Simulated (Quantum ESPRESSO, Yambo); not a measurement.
TlBr (Pm-3m), treated twice.

```
Tl Br
1.0
     3.98000    0.00000    0.00000
     0.00000    3.98000    0.00000
     0.00000    0.00000    3.98000
Tl Br
1 1
Direct
  0.00000 0.00000 0.00000
  0.50000 0.50000 0.50000
```

The cell and positions come from the Crystallography Open Database and are kept as given unless a step says otherwise. Spin-orbit coupling is left out unless a run names it.

The first (Yambo, G0W0 on PBE, norm-conserving files, 4×4×4 mesh, 111 bands, screening to 149.7 eV, Godby-Needs plasmon pole) moved the gap on the mesh from 1.86 eV to 3.39 eV.

**Question.** What gap does the second give (Yambo, evGW0 on PBE, norm-conserving files, 4×4×4 mesh, 111 bands, screening to 149.7 eV, Godby-Needs plasmon pole, carried to self-consistency)?

3.57 eV, that is +0.17 eV from the first. Updating the levels in G widens the gap a little.

The 4×4×4 mesh is coarse for this cell, which bears on the long-range parts of exchange and screening.

Where an edge is built on 6p states of lead, bismuth or thallium, scalar-relativistic gaps usually stand too wide, by a few tenths to over one eV.

Measured cost of this study's runs, whether or not they are used above (PBE, TlBr, 2 atoms, cutoff 76 Ry), all on 4 MPI ranks of Intel Xeon 6975P-C (Granite Rapids), shared host:

| program | run | k-mesh | bands | wall time |
| --- | --- | --- | --- | --- |
| Quantum ESPRESSO's pw.x | SCF | 6×6×6 | – | 6.8 s |
| Quantum ESPRESSO's pw.x | states at fixed density | 4×4×4 | 111 | 6.6 s |

Each time is that of one step. Some steps read the files of earlier runs, which need not all be listed here.

[Paths, hosts, dates, memory and timing lines, banners, echoed tables and standing remarks are left out of the program output.]

[Logs are printed without paths, hosts, clocks, repeated set-up lines and the standing remarks that a program may print on its own settings, such as how far it seeks lower states.]

[Runs of the session that timed out or met a known fault of the program may be left out.]

[Hosts, paths, dates, database ids (printed as entryN), source tags and the programs' standing remarks are cut or masked in the printed files.]

[This study's Quantum ESPRESSO runs used version 7.5.]
